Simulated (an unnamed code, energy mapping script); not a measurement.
# MnSe: exchange couplings from total energies

Aim: the exchange couplings of MnSe from the energies of a few collinear orders, and the ordering temperature that they give.

Method: PBE with U = 4 eV on Mn d, ortho-atomic projectors; plane waves, U on orthogonalised atomic orbitals unless named otherwise, collinear spin, no spin–orbit coupling, in the unnamed code.

This is a report of a sequence of runs, with most program output left out.

The database entry behind the starting cell is an old determination (1938), so it need not match the best structure at ambient conditions.

### Step 1. Starting point

Symmetry: F-43m, No. 216, cubic system. The conventional cell has a = 5.820 Å, b = 5.820 Å, c = 5.820 Å, α = 90.00°, β = 90.00°, γ = 90.00°. Nearest to Mn lie 4 Se at 2.52 Å. Se has 4 Mn at 2.52 Å nearest. Farther neighbours and most contacts between anions are not listed.

The U corrects the self-interaction that lets semilocal functionals spread d and f electrons too far. Its value here is typed, not computed.

### Step 2. A first run with parallel moments

One run in the crystal's own cell, under PBE with U = 3.8 eV on Mn d, ortho-atomic projectors, shows which elements keep a moment. Transition or f elements with 0.3 μB or more enter the spin model; moments induced on other atoms do not.

input.yaml reads:

```yaml
crystal:
  lattice:
    - [0.0, 2.91, 2.91]
    - [2.91, 0.0, 2.91]
    - [2.91, 2.91, 0.0]
  atoms:
    - { symbol: Mn, position: [0.0, 0.0, 0.0], spin: 4.5 }
    - { symbol: Se, position: [0.25, 0.25, 0.25] }
magnetization:
  spin_polarized: true
kpoints:
  mp_grid: { grid: [8, 8, 8] }
hamiltonian:
  xc: pbe
  hubbard:
    sites: [{ species: Mn, l: d, u_eff: 3.8 }]
    projectors: ortho-atomic
scf:
  occupations: { method: fermi_dirac, width: 0.05 }
output:
  eigenvalues: true
```

Command:

```bash
$ dft run input.yaml --threads 4 --pin off --max-ram 8192MiB --backend cpu --events-out ev --progress --plain --runs-dir out
```

Elapsed: 2.6 s, on 4 threads of Arm Neoverse V1, shared host; peak memory 0.37 GiB.

Spin moment in the sphere by atom:

```
atom  spin moment in the sphere (μB)
 Mn1                            4.41
 Se2                            0.03
```

The run ends ferromagnetic; Mn carries the moments.

### Step 3. One set of occupation matrices for all orders

A corrected shell can settle in several orbital fillings. One parallel run, with an occupation width a fifth wider than the orders use, therefore is to supply the occupation matrices. All orders start from them.

input.yaml, the sections that differ from step 2:

```yaml
kpoints:
  mp_grid: { grid: [7, 7, 7] }
hamiltonian:
  xc: pbe
  hubbard:
    sites: [{ species: Mn, l: d, u_eff: 4.0 }]
    projectors: ortho-atomic
scf:
  occupations: { method: fermi_dirac, width: 0.06 }
# crystal, magnetization, output: as in step 2
```

Wall time 2 s (4 threads); peak memory 0.35 GiB.

Read from the output:

* final state: ferromagnetic
* electrons in the corrected shells: 5.259 e
* largest moment: 4.42 μB

### Step 4. Parallel start in cell A (4 atoms)

The parallel order is the zero of energy for this cell and mesh.

input.yaml reads:

```yaml
crystal:
  lattice:
    - [0.0, -2.91, -2.91]
    - [-2.91, 0.0, -2.91]
    - [2.91, 2.91, -5.82]
  atoms:
    - { symbol: Mn, position: [0.5, 0.5, 0.5], spin: 4.5 }
    - { symbol: Mn, position: [0.0, 0.0, 0.0], spin: 4.5 }
    - { symbol: Se, position: [0.125, 0.125, 0.625] }
    - { symbol: Se, position: [0.625, 0.625, 0.125] }
magnetization:
  spin_polarized: true
kpoints:
  mp_grid: { grid: [6, 6, 6] }
hamiltonian:
  xc: pbe
  hubbard:
    sites:
      - { species: Mn, l: d, u_eff: 4.0 }
      - { site: 0, l: d, u_eff: 4.0, starting_ns: [{ spin: up, occupation_matrix: mn1_major }, { spin: down, occupation_matrix: mn1_minor }] }
      - { site: 1, l: d, u_eff: 4.0, starting_ns: [{ spin: up, occupation_matrix: mn1_major }, { spin: down, occupation_matrix: mn1_minor }] }
    projectors: ortho-atomic
    occupation_matrices:
      mn1_major:
        matrix:
          - [0.997, 0.0, 0.0, 0.0, 0.0]
          - [0.0, 0.994, 0.0, 0.0, 0.0]
          - [0.0, 0.0, 0.994, 0.0, 0.0]
          - [0.0, 0.0, 0.0, 0.997, 0.0]
          - [0.0, 0.0, 0.0, 0.0, 0.994]
      mn1_minor:
        matrix:
          - [0.025, 0.0, 0.0, 0.0, 0.0]
          - [0.0, 0.077, 0.0, 0.0, 0.0]
          - [0.0, 0.0, 0.077, 0.0, 0.0]
          - [0.0, 0.0, 0.0, 0.025, 0.0]
          - [0.0, 0.0, 0.0, 0.0, 0.077]
scf:
  occupations: { method: fermi_dirac, width: 0.05 }
output:
  eigenvalues: true
  write_density: true
  write_potential: true
  elf: true
  volumetric_format: npy
```

Elapsed: 9.6 s, on 4 threads; peak memory 0.52 GiB.

Spin moment in the sphere by atom:

```
atom  spin moment in the sphere (μB)
 Mn1                            4.42
 Mn2                            4.42
 Se3                            0.03
 Se4                            0.03
```

The run ends ferromagnetic.

Spin density in the ac plane at fractional y = 0.000, with atoms of Mn within 0.2 Å of it.

Ten even steps from '_' (0.0 e/Å³) to '@' (8.0 e/Å³), each cell a mean:
```
##++..__________________..==
::::______________________..
____________________________
____________________________
____________________________
____________________________
____________________________
____________________________
____________________________
____________________________
____________________________
____________________________
____________________________
____________________________
____________________________
____________________________
____________________________
____________________________
____________________________
____________________________
____________________________
..________________________..
++::____________________::++
@@++..__________________::##
```
Columns run along a (4.1 Å), rows up along c (7.1 Å). Atoms in or near the plane, at fractional coordinates: Mn at (0.00, 0.00).

ELF in the ac plane at fractional y = 0.000, with atoms of Mn within 0.2 Å of it. It is the smooth field of the valence electrons, not physical close to the nuclei.

Ten even steps from '0' (0.02) to '9' (0.88), each cell a mean:
```
98521244431158
76421122221125
22111100001111
22222100000122
77775410000256
89988631001368
88888763001378
87678874101378
87568886200368
88778886310257
88888887310146
78888876310024
46777764210002
13445432100000
00111110000000
00000000000000
00000000000000
00011111000000
11123443211111
11235555321111
21135666531122
53125677631245
86313677641268
98422466531279
```
Columns run along a (4.1 Å), rows up along c (7.1 Å). Atoms in or near the plane, at fractional coordinates: Mn at (0.00, 0.00).

### Step 5. Run 2 (compensated +−; cell A, 4 atoms)

This order reverses 6 of the 12 neighbours at 4.12 Å and 6 of the 6 neighbours at 5.82 Å, counted for an average magnetic atom.

Edit input.yaml of step 4 so:

```diff
@@ -7,3 +7,3 @@
     - { symbol: Mn, position: [0.5, 0.5, 0.5], spin: 4.5 }
-    - { symbol: Mn, position: [0.0, 0.0, 0.0], spin: 4.5 }
+    - { symbol: Mn, position: [0.0, 0.0, 0.0], spin: -4.5 }
     - { symbol: Se, position: [0.125, 0.125, 0.625] }
@@ -20,3 +20,3 @@
       - { site: 0, l: d, u_eff: 4.0, starting_ns: [{ spin: up, occupation_matrix: mn1_major }, { spin: down, occupation_matrix: mn1_minor }] }
-      - { site: 1, l: d, u_eff: 4.0, starting_ns: [{ spin: up, occupation_matrix: mn1_major }, { spin: down, occupation_matrix: mn1_minor }] }
+      - { site: 1, l: d, u_eff: 4.0, starting_ns: [{ spin: up, occupation_matrix: mn1_minor }, { spin: down, occupation_matrix: mn1_major }] }
     projectors: ortho-atomic
```

Run time: 6.3 s. Hardware: 4 threads; peak memory 0.52 GiB.

Spin moment in the sphere by atom:

```
atom  spin moment in the sphere (μB)
 Mn1                            4.36
 Mn2                           -4.36
 Se3                            0.01
 Se4                           -0.01
```

The run ends antiferromagnetic, 62.61 meV a magnetic atom below the parallel order of its cell.

Spin density in the ac plane at fractional y = 0.000, with atoms of Mn within 0.2 Å of it.

Ten even steps from '_' (-7.9 e/Å³) to '@' (0.0 e/Å³), each cell a mean:
```
::==%%@@@@@@@@@@@@@@@@@@%%++
####@@@@@@@@@@@@@@@@@@@@@@%%
@@@@@@@@@@@@@@@@@@@@@@@@@@@@
@@@@@@@@@@@@@@@@@@@@@@@@@@@@
@@@@@@@@@@@@@@@@@@@@@@@@@@@@
@@@@@@@@@@@@@@@@@@@@@@@@@@@@
@@@@@@@@@@@@@@@@@@@@@@@@@@@@
@@@@@@@@@@@@@@@@@@@@@@@@@@@@
@@@@@@@@@@@@@@@@@@@@@@@@@@@@
@@@@@@@@@@@@@@@@@@@@@@@@@@@@
@@@@@@@@@@@@@@@@@@@@@@@@@@@@
@@@@@@@@@@@@@@@@@@@@@@@@@@@@
@@@@@@@@@@@@@@@@@@@@@@@@@@@@
@@@@@@@@@@@@@@@@@@@@@@@@@@@@
@@@@@@@@@@@@@@@@@@@@@@@@@@@@
@@@@@@@@@@@@@@@@@@@@@@@@@@@@
@@@@@@@@@@@@@@@@@@@@@@@@@@@@
@@@@@@@@@@@@@@@@@@@@@@@@@@@@
@@@@@@@@@@@@@@@@@@@@@@@@@@@@
@@@@@@@@@@@@@@@@@@@@@@@@@@@@
@@@@@@@@@@@@@@@@@@@@@@@@@@@@
%%@@@@@@@@@@@@@@@@@@@@@@@@%%
==##@@@@@@@@@@@@@@@@@@@@##==
__==%%@@@@@@@@@@@@@@@@@@##::
```
Columns run along a (4.1 Å), rows up along c (7.1 Å). Atoms in or near the plane, at fractional coordinates: Mn at (0.00, 0.00).

ELF in the ac plane at fractional y = 0.000, with atoms of Mn within 0.2 Å of it. It is the smooth field of the valence electrons, not physical close to the nuclei.

Ten even steps from '_' (0.02) to '@' (0.88), each cell a mean:
```
@@%%++::..::======--....++%%
##**==::....::::::::....::++
::::........__________......
::::::::::..__________..::::
########++--..________::++**
%%@@@@%%##**--..____..--**##
%%%%%%%%%%##**--____..--##%%
%%##**##%%%%##==..__..--##%%
%%##++**%%%%%%**::____--**%%
%%%%####%%%%%%**--..__::++##
%%%%%%%%%%%%%%##--..__..--**
##%%%%%%%%%%##**--..____::==
==++########**==::..______::
..::====++==--::..__________
____..........______________
____________________________
____________________________
______..........____________
......::--====--::..........
....::--==++++++--::........
::....--++******++--....::::
++--..::++**####**--..::==++
%%**--..--**####**==..::**%%
@@%%==::::==****++--..::##@@
```
Columns run along a (4.1 Å), rows up along c (7.1 Å). Atoms in or near the plane, at fractional coordinates: Mn at (0.00, 0.00).

### Step 6. Order 3: parallel, cell B of 4 atoms

The parallel order again, as the reference for this cell.

This run holds the same structure in another cell (c 7.128 → 5.820 Å, α 73.2 → 90.0°, β 73.2 → 90.0°, γ 60.0 → 90.0°).

input.yaml reads:

```yaml
crystal:
  lattice:
    - [0.0, -2.91, -2.91]
    - [0.0, 2.91, -2.91]
    - [5.82, 0.0, 0.0]
  atoms:
    - { symbol: Mn, position: [0.5, 0.5, 0.5], spin: 4.5 }
    - { symbol: Mn, position: [0.0, 0.0, 0.0], spin: 4.5 }
    - { symbol: Se, position: [0.0, 0.5, 0.75] }
    - { symbol: Se, position: [0.5, 0.0, 0.25] }
magnetization:
  spin_polarized: true
kpoints:
  mp_grid: { grid: [6, 6, 4] }
hamiltonian:
  xc: pbe
  hubbard:
    sites:
      - { species: Mn, l: d, u_eff: 4.0 }
      - { site: 0, l: d, u_eff: 4.0, starting_ns: [{ spin: up, occupation_matrix: mn1_major }, { spin: down, occupation_matrix: mn1_minor }] }
      - { site: 1, l: d, u_eff: 4.0, starting_ns: [{ spin: up, occupation_matrix: mn1_major }, { spin: down, occupation_matrix: mn1_minor }] }
    projectors: ortho-atomic
    occupation_matrices:
      mn1_major:
        matrix:
          - [0.997, 0.0, 0.0, 0.0, 0.0]
          - [0.0, 0.994, 0.0, 0.0, 0.0]
          - [0.0, 0.0, 0.994, 0.0, 0.0]
          - [0.0, 0.0, 0.0, 0.997, 0.0]
          - [0.0, 0.0, 0.0, 0.0, 0.994]
      mn1_minor:
        matrix:
          - [0.025, 0.0, 0.0, 0.0, 0.0]
          - [0.0, 0.077, 0.0, 0.0, 0.0]
          - [0.0, 0.0, 0.077, 0.0, 0.0]
          - [0.0, 0.0, 0.0, 0.025, 0.0]
          - [0.0, 0.0, 0.0, 0.0, 0.077]
scf:
  occupations: { method: fermi_dirac, width: 0.05 }
output:
  eigenvalues: true
```

Wall time 8.5 s (4 threads); peak memory 0.5 GiB.

The run ends ferromagnetic. For each magnetic atom its energy differs from the parallel run of the first cell by -0.24 meV, an error that one common reference would have brought in.

### Step 7. Compensated +− start in cell B (4 atoms)

This order reverses 8 of the 12 neighbours at 4.12 Å and 0 of the 6 neighbours at 5.82 Å, counted for an average magnetic atom.

Edit input.yaml of step 6 so:

```diff
@@ -7,3 +7,3 @@
     - { symbol: Mn, position: [0.5, 0.5, 0.5], spin: 4.5 }
-    - { symbol: Mn, position: [0.0, 0.0, 0.0], spin: 4.5 }
+    - { symbol: Mn, position: [0.0, 0.0, 0.0], spin: -4.5 }
     - { symbol: Se, position: [0.0, 0.5, 0.75] }
@@ -20,3 +20,3 @@
       - { site: 0, l: d, u_eff: 4.0, starting_ns: [{ spin: up, occupation_matrix: mn1_major }, { spin: down, occupation_matrix: mn1_minor }] }
-      - { site: 1, l: d, u_eff: 4.0, starting_ns: [{ spin: up, occupation_matrix: mn1_major }, { spin: down, occupation_matrix: mn1_minor }] }
+      - { site: 1, l: d, u_eff: 4.0, starting_ns: [{ spin: up, occupation_matrix: mn1_minor }, { spin: down, occupation_matrix: mn1_major }] }
     projectors: ortho-atomic
```

Run time: 4.8 s. Hardware: 4 threads; peak memory 0.49 GiB; 18 s of CPU time.

The run ends antiferromagnetic, 81.37 meV a magnetic atom below the parallel order of its cell.

### Step 8. From energies to couplings

Each energy difference is a sum of couplings weighted by the pairs that the order reverses. A few near shells are fitted to the differences by least squares. Energies are those extrapolated to zero occupation width, not the free energies F.

The orders side by side; each is measured from the parallel order in the same cell and on the same mesh:

```
                   order  atoms  energy (meV a magnetic atom)  moments (μB)  moments kept as typed  opposed neighbours at 4.12, 5.82 Å
      parallel in cell A      4                          0.00          4.42                    yes                                0, 0
compensated +− in cell A      4                        -62.61          4.36                    yes                                6, 6
      parallel in cell B      4                          0.00          4.42                    yes                                0, 0
compensated +− in cell B      4                        -81.37          4.34                    yes                                8, 0
```

The Heisenberg fit (each pair counts twice, positive J is ferromagnetic):

```
 pair  distance (Å)  neighbours  J (meV)
Mn–Mn          4.12          12    -5.09
Mn–Mn          5.82           6   -0.131
```

These orders cannot tell some unfitted shells from fitted ones: the value at 4.12 Å holds J(4.12) + 2 J(7.13); other unfitted shells add to the values wholly or in part. No temperature is drawn.

### Step 9. Results

| Quantity | Value |
| --- | --- |
| lowest order tried | compensated +− in cell B |
| largest fitted value (a combination of shells), Mn–Mn at 4.12 Å | -5.09 meV |

**Reading.** Of the orders tried, MnSe prefers the order “compensated +− in cell B” under PBE+U (4 eV), with 8 of 12 neighbours at 4.12 Å and 0 of 6 neighbours at 5.82 Å opposed. Orders that were not tried, spirals among them, may lie lower. The largest fitted value is -5.1 meV, at 4.12 Å. It is a combination of shells that these orders cannot split, so neither its size nor its sign can be laid on that pair alone. The orders also reverse pairs at 7.13 Å, which are not fitted, so the fitted values hold their part too. No fitted order reverses the pairs at 8.23 Å, so their coupling is unknown and is set to zero in the model. 2 energy differences fix 2 couplings with none to spare, so the fit tests nothing. In the fitted orders moments change by up to 1.7 % against the parallel run of the same cell, so their size stays put. With a near shell that the orders cannot separate, no temperature is given.

[Logs and program files are shortened in this print: banners, set-up blocks, solver, clock and traceback lines can be left out without a mark of their own.]

[Logs are printed without paths, hosts, clocks, repeated set-up lines and the standing remarks that a program may print on its own settings, such as how far it seeks lower states.]

[Hosts, paths, dates, database ids (printed as entryN), source tags and the programs' standing remarks are cut or masked in the printed files.]

[Where a cell is said to come from a database of computed structures, the database is the Materials Project.]
